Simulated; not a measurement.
## Where W_Si puts its levels in the gap of SiC (F-43m)

Charge states of W_Si in SiC (F-43m), set against the band edges. Model: a cell of 54 host atoms with 1 Si taken out and 1 W put in.

Method: place-levels on r2SCAN runs: charge-transition levels and formation energies with image-charge correction and potential alignment at the atomic sites; PAW set soft_1.

**What experiment says.**

“Insight into the structural, elastic and electronic properties of a new orthorhombic 6O-SiC polytype” (2020, pmc:7200658) quotes from earlier work for SiC, cubic 3C zincblende (literature value): band gap (indirect gap) 2.4 eV [literature value; measurement temperature and method not stated].

In doubt: warnings of the run leave room for a lower electronic state (in some of the runs), so energies may not be the lowest and differences between runs may mislead.

### 1. The starting structure

The cell holds 54 atoms: 26 Si, 27 C and 1 W. Cell: a = 9.242 Å, b = 9.242 Å, c = 9.242 Å, α = 60.0°, β = 60.0°, γ = 60.0°. It derives from SiC (space group F-43m). Nearest the centre at fractional (0.333, 0.667, 0.667): W35 at 0.00 Å, C30 at 1.89 Å, C34 at 1.89 Å, C36 at 1.89 Å, C18 at 1.89 Å, Si25 at 3.08 Å, Si23 at 3.08 Å, Si13 at 3.08 Å.

Coordinates:

```xyz
54
Lattice="0.0000 6.5349 6.5349 6.5349 0.0000 6.5349 6.5349 6.5349 0.0000" Properties=species:S:1:pos:R:3 pbc="T T T"
Si    0.0000    0.0000    0.0000
C     1.0891    1.0891    1.0891
Si    2.1783    2.1783    0.0000
C     3.2674    3.2674    1.0891
Si    4.3566    4.3566    0.0000
C     5.4457    5.4457    1.0891
Si    2.1783    0.0000    2.1783
C     3.2674    1.0891    3.2674
Si    4.3566    2.1783    2.1783
C     5.4457    3.2674    3.2674
Si    6.5349    4.3566    2.1783
C     7.6240    5.4457    3.2674
Si    4.3566    0.0000    4.3566
C     5.4457    1.0891    5.4457
Si    6.5349    2.1783    4.3566
C     7.6240    3.2674    5.4457
Si    8.7132    4.3566    4.3566
C     9.8023    5.4457    5.4457
Si    0.0000    2.1783    2.1783
C     1.0891    3.2674    3.2674
Si    2.1783    4.3566    2.1783
C     3.2674    5.4457    3.2674
Si    4.3566    6.5349    2.1783
C     5.4457    7.6240    3.2674
Si    2.1783    2.1783    4.3566
C     3.2674    3.2674    5.4457
Si    4.3566    4.3566    4.3566
C     5.4457    5.4457    5.4457
Si    6.5349    6.5349    4.3566
C     7.6240    7.6240    5.4457
Si    4.3566    2.1783    6.5349
C     5.4457    3.2674    7.6240
Si    6.5349    4.3566    6.5349
C     7.6240    5.4457    7.6240
W     8.7132    6.5349    6.5349
C     9.8023    7.6240    7.6240
Si    0.0000    4.3566    4.3566
C     1.0891    5.4457    5.4457
Si    2.1783    6.5349    4.3566
C     3.2674    7.6240    5.4457
Si    4.3566    8.7132    4.3566
C     5.4457    9.8023    5.4457
Si    2.1783    4.3566    6.5349
C     3.2674    5.4457    7.6240
Si    4.3566    6.5349    6.5349
C     5.4457    7.6240    7.6240
Si    6.5349    8.7132    6.5349
C     7.6240    9.8023    7.6240
Si    4.3566    4.3566    8.7132
C     5.4457    5.4457    9.8023
Si    6.5349    6.5349    8.7132
C     7.6240    7.6240    9.8023
Si    8.7132    8.7132    8.7132
C     9.8023    9.8023    9.8023
```

Known beforehand: the electronic dielectric constant, 7.06, and the static one, 10.43, computed on the host (DFPT, PBEsol, on the r2SCAN cell), and a cell off the functional's own equilibrium shifts the ionic part.

The cell's shortest repeat is 9.2 Å.

### 2. Charge states

A transition level is the Fermi level at which two charge states cost the same, so each charge needs its own total energy, at its own relaxed structure.

Random displacements of about 0.05 Å break the site symmetry at the start, so that the relaxation can reach a distorted minimum if there is one. Forces are taken on a 2×2×2 shifted mesh. The cell holds 1 electron more than the neutral one, with a uniform background that keeps it neutral on the whole. The electron count is odd, so at least one spin is unpaired; this run locks the moment at 1 μB.

The sampling was tested on the host first: at the k-points planned (1x1x1 shifted 0.25 0.25 0.25) its energy lies 0.119 eV an atom from the dense-mesh value, so the final energies take a denser sampling.

One state's input; the others differ in charge, spin, start and seed, and in occupations where the table says so.

File qm1_M1.relax/input.yaml:

```yaml
crystal:
  lattice:
    - [0.0, 2.17829624, 2.17829624]
    - [2.17829624, 0.0, 2.17829624]
    - [2.17829624, 2.17829624, 0.0]
  atoms:
    - { symbol: Si, position: [0.0, 0.0, 0.0] }
    - { symbol: C, position: [0.25, 0.25, 0.25] }
  supercell: [3, 3, 3]
  defects: [{ substitution: { at: 34, symbol: W } }]
total_charge: -1
basis:
  ecutwfc: 500
  xc_grid: 2
hamiltonian:
  xc: r2scan
  pseudopotentials: { kind: paw, paw: { folder: soft_1 } }
kpoints:
  mp_grid: { grid: [2, 2, 2], shift: [0.5, 0.5, 0.5] }
magnetization:
  spin_polarized: true
  initial_magnetization: 1
  spin_locking: { lock_magnetization: hard }
scf:
  occupations: { method: fixed }
  max_iter: 60
output:
  forces: true
  charged_corrections: { epsilon: 7.06, static_epsilon: 10.43 }
relax:
  f_tol: 0.02
  max_steps: 80
  random_displacement: { amplitude: 0.05, seed: 7748 }
checkpoint:
  write: "../qm1_M1.relax.run"
  compress: false
  write_wavefunctions: true
  write_every: 100000
```

Launch:

```
$ dft run input.yaml --threads 4 --pin off --max-ram 7536MiB --backend cpu --events-out ev --progress --plain --runs-dir out
```

The run of this state that the levels use, under r2SCAN:

File qm1_M1.point/input.yaml:

```yaml
crystal:
  checkpoint: "../qm1_M1.relax.run"
  host: checkpoint
total_charge: -1
basis:
  ecutwfc: 500
  xc_grid: 2
hamiltonian:
  xc: r2scan
  pseudopotentials: { kind: paw, paw: { folder: soft_1 } }
kpoints:
  mp_grid: { grid: [2, 2, 2], shift: [0.5, 0.5, 0.5] }
magnetization:
  spin_polarized: true
  initial_magnetization: 1
  spin_locking: { lock_magnetization: hard }
scf:
  occupations: { method: fixed }
  max_iter: 60
output:
  forces: true
  eigenvalues: true
  charged_corrections:
    epsilon: 7.06
    static_epsilon: 10.43
    defect_position: [0.333333, 0.666667, 0.666667]
  eigenstates: { localisation: true }
  populations: true
  efg: {}
  band_densities: [{ bands: [v1, v1] }, { bands: [c1, c1] }]
  write_density: true
  write_potential: true
  volumetric_format: npy
  elf: true
checkpoint:
  read: "../qm1_M1.relax.run"
  write: "../qm1_M1.point.run"
  compress: false
  write_wavefunctions: false
  write_every: 100000
```

Relaxations under r2SCAN at a 2×2×2 shifted mesh; times on 4 threads of Arm Neoverse V1, shared host:

```csv
charge,moment (μB),occupations,outcome,steps,largest displacement against the far atoms (Å),time
−1,1,fixed,converged,8,0.15,9.8 min
0,0,fixed,converged,9,0.16,4.3 min
0,2,fixed,converged,5,0.13,6.4 min
+1,1,fixed,converged,6,0.11,7.5 min
```

Single points under r2SCAN at a 2×2×2 shifted mesh; times on 4 threads of Arm Neoverse V1, shared host:

```csv
charge,moment (μB),occupations,outcome,time
−1,1,fixed,converged,62 s
0,0,fixed,converged,27 s
0,2,fixed,converged,62 s
+1,1,fixed,converged,55 s
```

Distances (Å) from W35 to the nearest atoms after relaxation with r2SCAN:

```csv
charge,moment (μB),1.,2.,3.,4.,5.,6.
−1,1,C 2.02,C 2.03,C 2.03,C 2.03,Si 3.09,Si 3.09
0,0,C 1.95,C 1.99,C 2.01,C 2.01,Si 3.05,Si 3.05
0,2,C 2.02,C 2.02,C 2.02,C 2.02,Si 3.10,Si 3.10
+1,1,C 1.98,C 1.98,C 1.98,C 1.99,Si 3.11,Si 3.11
```

### 3. Placing the levels, r2SCAN

A charged cell interacts with its images and the background, and its potential has another zero than the host's. place-levels removes the first by a point-charge model, screened by the static dielectric constant since the ions have relaxed around the charge, and the second by comparing potentials at atoms far from the defect.

The host is a run of the defect-free crystal in the same cutoffs, grids and k-points, so that basis and sampling errors cancel in part in the differences. The host is run in a cell of 2 atoms on a matching mesh. Its band edges are searched through the zone by a band path, so the gap is smaller than, or equal to, that on the mesh. Chemical potentials are energies per atom of Si (diamond) and W (bcc), run with the same functional and cutoff.

File levels.point.yaml:

```yaml
host:
  run: host.point.run
states: [qm1_M1.point.run, q0.point.run, q0_M2.point.run, qp1_M1.point.run]
geometry_from:
  qm1_M1.point.run: qm1_M1.relax.run
  q0.point.run: q0.relax.run
  q0_M2.point.run: q0_M2.relax.run
  qp1_M1.point.run: qp1_M1.relax.run
  host.point.run: host.relax.run
chemical_potentials:
  Si:
    energy: -639.06578
    dataset: <sha256 of the dataset>
  W:
    energy: -10398.256653
    dataset: <sha256 of the dataset>
epsilon: 7.06
static_epsilon: 10.43
vertical:
  - { from: qm1_M1.point.run, to: qm1_M1.point_neutral.run }
  - { from: qp1_M1.point.run, to: qp1_M1.point_neutral.run }
```

Launch:

```
$ dft place-levels levels.point.yaml -- --threads 4 --pin off --max-ram 7536MiB
```

Numbers of over 12 decimals in the logs are rounded to 6 here.

Output:

```text
[... repeated set-up lines and file paths are left out, and long positions are rounded to six places ...]
(+1/0) 1.486 eV above the valence edge, 0.224 eV under the conduction edge
(0/-1) 1.769 eV above the valence edge (+2.339 eV without the band-filling correction), in the conduction band
formation energy of charge +1: +3.189 eV with the Fermi level at the valence edge
formation energy of charge 0: +4.675 eV with the Fermi level at the valence edge
formation energy of charge -1: +6.444 eV with the Fermi level at the valence edge
vertical -1 to 0: no energy, since no alignment is typed
  the change from vertical[0].from (qm1_M1.point.run) to vertical[0].to (qm1_M1.point_neutral.run): by its spins about the atoms it stands at 0.346 0.679 0.679, with an rms radius of about 0.5 Å (0.3 0.3 0.3 Å across the planes of the cell's vectors); [...]
vertical +1 to 0: no energy, since no alignment is typed
  the change from vertical[1].from (qp1_M1.point.run) to vertical[1].to (qp1_M1.point_neutral.run): by its potential at epsilon 7.06 it stands at 0.348 0.693 0.681, with an rms radius of about 3.7 Å (2.1 2.1 2.1 Å across the planes of the cell's vectors); [...]
  edges by r2scan, gap 1.710 eV; the host is sampled to repeats of 18.48 Å
  the defect's cells are sampled to repeats of 18.48 Å, like sampling
  charge +1: -33831.2970 eV with its correction of +0.591 eV, at epsilon 10.43, aligned at sites: +0.3486 eV, mean over 19 atomic sites at or beyond 4.62 Å from the defect at [0.3333, 0.6667, 0.6667], with -0.000000 for the charge's moments and without [...]
  charge 0: +0.000 eV for its dipole among its images, +0.000 omitted
  charge -1: -33808.7166 eV with its correction of -0.196 eV, at epsilon 10.43, aligned at sites: +0.4379 eV, mean over 19 atomic sites at or beyond 4.62 Å from the defect at [0.3333, 0.6667, 0.6667], with +0.000000 for the charge's moments and without [...]
  charge 0: states[1] (q0.point.run) stands 0.337 eV higher, with a moment of 0.00 μB against 2.00
  of states[3] (qp1_M1.point.run): it parts from the run at its places by a charge that spreads by about 2.1 Å along one vector (1.3 Å or more is wide), by its potential at epsilon 7.06, taken for that of held ions (one typed too small widens it), where the [...]
  of states[2] (q0_M2.point.run): its alignment with the host at atomic sites is doubtful: the mean over the far sites moves by +0.0791 eV from their farther parts to their nearer, more than 0.05 eV. [...]
  of states[0] (qm1_M1.point.run): a band-filling correction moves a carrier to the host's band edge, which changes its energy by -0.570 eV; [...]
  of vertical[0].from (qm1_M1.point.run): stability_check_not_made
  of vertical[0].to (qm1_M1.point_neutral.run): band_overlap_at_count; minimisation_begun
  of vertical[1].from (qp1_M1.point.run): stability_check_not_made; [...]
  of vertical[1].to (qp1_M1.point_neutral.run): negative_readings_unjudged; band_overlap_at_count; minimisation_begun
```

Elapsed: 0.41 s, on 4 threads of Arm Neoverse V1, shared host.

Levels between the charges placed, in eV above the valence top:

```csv
,gap (eV),(+1/0),(0/−1)
r2SCAN,1.71,1.49,1.77
```

Corrections by state:

```csv
charge,moment (μB),image terms and alignment (eV),band filling (eV),ε used,"over the lowest of its charge, as the program ranks them, band filling apart (eV)"
+1,1.0,0.591,-,10.43,0.000
0,2.0,0.000,-,-,0.000
−1,1.0,-0.196,-0.570,10.43,0.000
0,0.0,0.000,-,-,0.337
```

The charged structures listed were also run neutral, and place-levels reads from each pair, by the potential or the spins, how wide the charge is by which they differ; that can be the carrier of either run.

```csv
charge,rms radius (Å),spread where it is widest against the cell (Å),wide from (Å),reading
+1,3.7,2.14,1.31,wide
−1,0.5,0.30,1.31,narrow
```

The neutral runs of these pairs need not share the spin of the lowest neutral state, and very wide values only mean spread over the cell.

From the program's caveats on the states, each cut to its opening words:

- charge +1 (1 μB): it parts from the run at its places by a charge that spreads by about 2.1 Å along one vector (1.3 Å or more is wide), by its potential at epsilon 7.06, taken [...]
- charge +1 (1 μB): its alignment with the host at atomic sites is doubtful: the mean over the far sites moves by -0.0518 eV from their farther parts to their nearer, more than [...]
- charge +1 (1 μB), 0 (2 μB), −1 (1 μB): flagged: stability check not made
- charge 0 (2 μB): its alignment with the host at atomic sites is doubtful: the mean over the far sites moves by +0.0791 eV from their farther parts to their nearer, more than [...]
- charge −1 (1 μB): a band-filling correction moves a carrier to the host's band edge, which changes its energy by -0.570 eV
- charge −1 (1 μB): its alignment with the host at atomic sites is doubtful: the mean over the far sites moves by +0.0900 eV from their farther parts to their nearer, more than [...]

The host's formation energy from the elements is -0.356 eV per atom; it sets how far the chemical potentials can move.

Limit set by the element alone; other compounds of these elements are not counted. Chemical potentials from the elements' reference states: C 0.00 eV, Si -0.71 eV, W 0.00 eV. Formation energy by charge state (C-rich; gap 1.71 eV):

```csv
charge,at valence top (eV),at conduction bottom (eV),correction included (eV)
+1,2.48,4.19,0.59
0,3.96,3.96,0.00
−1,5.73,4.02,-0.77
```

```
Fermi level (eV)  lowest formation energy (eV)
            0.00                          2.48
            0.16                          2.63
            0.31                          2.79
            0.47                          2.94
            0.62                          3.10
            0.78                          3.25
            0.93                          3.41
            1.09                          3.57
            1.24                          3.72
            1.40                          3.88
            1.55                          3.96
            1.71                          3.96
```

Limit set by the element alone; other compounds of these elements are not counted. Chemical potentials from the elements' reference states: Si 0.00 eV, C -0.71 eV, W 0.00 eV. Formation energy by charge state (Si-rich; gap 1.71 eV):

```csv
charge,at valence top (eV),at conduction bottom (eV),correction included (eV)
+1,3.19,4.90,0.59
0,4.67,4.67,0.00
−1,6.44,4.73,-0.77
```

Fermi level (eV), lowest formation energy (eV) and a bar from the least value:
```
     0.00       3.19 
     0.16       3.34 ###
     0.31       3.50 ######
     0.47       3.65 #########
     0.62       3.81 #############
     0.78       3.97 ################
     0.93       4.12 ###################
     1.09       4.28 ######################
     1.24       4.43 #########################
     1.40       4.59 ############################
     1.55       4.67 ##############################
     1.71       4.67 ##############################
```

### 4. What came out

| Quantity | Value |
| --- | --- |
| gap of the host | 1.71 eV (r2SCAN) |
| level (plus 1/0) | 1.49 eV above the valence top |
| level (0/minus 1) | 1.77 eV above the valence top, past the conduction bottom (2.34 eV above the valence top without the band-filling term) |
| lowest of the charges placed, just above the valence top (0.02 eV) | +1 |
| lowest of the charges placed, just below the conduction bottom (0.02 eV) | 0 |
| lowest formation energy at mid-gap of the charges run, C-rich | 3.33 eV |
| lowest formation energy at mid-gap of the charges run, Si-rich | 4.04 eV |

In words: Of the charges placed (−1, 0 and +1), the lowest changes at 1.49 eV (+1/0) above the valence top, in a gap of 1.71 eV. (+1/0) lies nearer to a band edge than the share of the finite-size correction in it (0.59 eV), and that correction holds for a localised charge alone. Charges above +1 were not placed, so these runs say nothing of levels that involve them. States placed: +1 at 1 μB; 0 at 2 μB and 0 μB; −1 at 1 μB. Other spin states or structures, where not listed, weren't placed. The program finds carriers beyond a band edge of the host and adds a band-filling term at charge −1 (-0.57 eV); steps to such a charge show no bound level, and a defect level inside a band would be read the same way. W is taken at its element; compounds, which aren't counted here, bound the chemical potentials and would shift these formation energies. The program doubts the alignment of potentials for at least one state, a sign that the cell is small. Limits: r2SCAN makes the gap too small and tends to spread out bound carriers; spin–orbit coupling, which can matter with heavy atoms, is left out.

Comparison with the measured values:

| quantity | measured | r2SCAN |
| --- | --- | --- |
| band gap (least gap of the host) (eV) | 2.4 | 1.71 (-0.69 eV) |

Measured values from pmc:7200658 (2020).

**Verdict.** The band gap is off by -0.69 eV. Local and semilocal functionals usually give gaps below the measured ones. Zero-point and thermal motion shift the measured gap.

[Logs are printed without paths, hosts, clocks, repeated set-up lines and the standing remarks that a program may print on its own settings, such as how far it seeks lower states.]

[Hosts, paths, dates, database ids (printed as entryN), source tags and the programs' standing remarks are cut or masked in the printed files.]

[Where a table of states has a column of steps, it counts the stored structures, which are thinned; the runs took as many ionic steps or more.]

[A defect's name tells the site on which it was built; relaxed atoms can leave that site.]

[For some hosts the program warned that the k-mesh of the response run may be too coarse for force constants and the static dielectric constant; such warnings are not shown here.]
